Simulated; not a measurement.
**A ladder of settings on I-43d (COD entry) Si3N4, size series (28 atoms)**

The cell holds 28 atoms: 12 Si and 16 N. Cell: a = 6.475 Å, b = 6.475 Å, c = 6.475 Å, α = 90.0°, β = 90.0°, γ = 90.0°. It derives from Si3N4 (I-43d, COD entry), repeated 1×1×1. I-43d (COD entry) Si3N4 (cell 6.475, 6.475, 6.475, 90, 90, 90), 1 x 1 x 1 conventional cells; every coordinate displaced by a Gaussian of 0.03 A.

```yaml
method: Kohn-Sham DFT, PBE, PAW (set soft_2), plane waves (and 5 further levels or steps)
program: unnamed code
settings_of_one_run: cutoff 420 eV, 2×2×2 k-mesh, Gaussian occupations, smearing width 0.025 eV
cost: 10 runs, 4.3 min in all on 4 threads of Arm Neoverse V2, shared host (the runs of this entry)
notes: At 28 atoms the fastest of the runs at a preset level, support functions medium, takes roughly 11 times the time of plane waves (whose run also made extra analyses, so the like-for-like ratio is larger), in 9 SCF cycles against 7. Between filled and empty levels lie 3.75 eV (on the run’s k-points); a semilocal functional tends to put such gaps too low.
free_energy_per_atom: -492.8549 eV/atom
density: 3.433 g/cm³
pressure: 2.743 GPa
r_m_s_force_component: 0.96 eV/Å
spacing_of_highest_filled_and_lowest_empty_level: 3.745 eV
wall_time_of_the_9_dft_runs: 4.3 min
```

Tightening the reference moves its forces by 0.024 % with a cutoff of 500 eV and 0.26 % with the k-mesh 3×3×3, within the tolerance. Of the other numerical variants, support functions high (0.029 %) and support functions medium (0.053 %) stay within 1 % of the reference; Γ point alone (22 %) lies over 1 %. Among the changes of functional, dispersion, potentials or spin set against this reference, functional r2SCAN (500 eV) moves the forces most, by 42 meV/Å r.m.s. (4.3 %).

[Logs are printed without paths, hosts, clocks, repeated set-up lines and the standing remarks that a program may print on its own settings, such as how far it seeks lower states.]

[Hosts, paths, dates, database ids (printed as entryN), source tags and the programs' standing remarks are cut or masked in the printed files.]
